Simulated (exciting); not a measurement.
Two BSE runs for the Cl K edge of Li5NCl2, space group R-3m. Run A: exciting, all-electron LAPW+lo, LDA, exchange and screened direct term (singlet BSE), 3×3×3 shifted k points, 37 conduction bands, |G+q| up to 3 bohr⁻¹, full RPA screening with nempty = 68, Lorentzian half width 0.45 eV. Run B differs in one setting: k mesh, kernel cutoff, basis, band set, screening or width.

Energy from the Kohn–Sham onset, core level to the lowest empty state found on the meshes used; one zero for both, scaled to A's maximum:

```csv
E (eV),A,B
-6.5,0.01,0.00
-6.0,0.02,0.00
-5.5,0.02,0.00
-5.0,0.02,0.01
-4.5,0.03,0.01
-4.0,0.03,0.01
-3.5,0.04,0.01
-3.0,0.05,0.01
-2.5,0.08,0.02
-2.0,0.12,0.04
-1.5,0.21,0.07
-1.0,0.42,0.31
-0.5,0.85,1.17
0.0,0.93,0.80
0.5,0.95,1.03
1.0,0.99,1.54
1.5,0.85,0.72
2.0,0.82,0.95
2.5,0.70,0.76
3.0,0.56,0.61
3.5,0.42,0.34
4.0,0.36,0.39
4.5,0.29,0.21
5.0,0.27,0.21
5.5,0.27,0.31
6.0,0.23,0.16
6.5,0.20,0.20
7.0,0.18,0.16
7.5,0.16,0.14
8.0,0.14,0.11
8.5,0.13,0.11
9.0,0.13,0.12
9.5,0.14,0.13
10.0,0.15,0.18
10.5,0.14,0.11
11.0,0.15,0.17
11.5,0.15,0.13
12.0,0.16,0.14
12.5,0.19,0.23
13.0,0.20,0.20
13.5,0.20,0.21
14.0,0.20,0.20
14.5,0.21,0.20
15.0,0.22,0.30
15.5,0.19,0.19
16.0,0.17,0.16
```

**Question.** Which is the likeliest?

The half width (eV) from 0.45 to 0.11. The spectrum differs from run A by 31 % r.m.s. The highest maximum lies at -0.3 eV (1.93), against 0.9 eV (1.00). Only the width of each line changes; the area stays. A table step wider than the lines misses their tops. Other settings could leave a like mark; this is the change that was made.

Measured cost of this study's runs, whether or not they are used above (exciting, LDA, LAPW, Li5NCl2, 8 atoms, k-mesh 3×3×3), on shared hosts:

| run | empty bands | hardware | runs | wall time |
| --- | --- | --- | --- | --- |
| SCF | – | 4 MPI ranks of Intel Xeon at 2.70GHz | 2 | 84 to 93 s each |
| core-level BSE | 37 | 4 MPI ranks of Intel Xeon at 2.70GHz | 1 | 34 min |
| core-level BSE, from stored matrix elements | 37 | 4 threads of Intel Xeon at 2.70GHz | 1 | 14 s |

Each time is that of one step. Some steps read the files of earlier runs, which need not all be listed here.

[Banner, clock and machine lines of the logs are left out without a mark of their own.]

[Logs are printed without paths, hosts, clocks, repeated set-up lines and the standing remarks that a program may print on its own settings, such as how far it seeks lower states.]

[Hosts, paths, dates, database ids (printed as entryN), source tags and the programs' standing remarks are cut or masked in the printed files.]
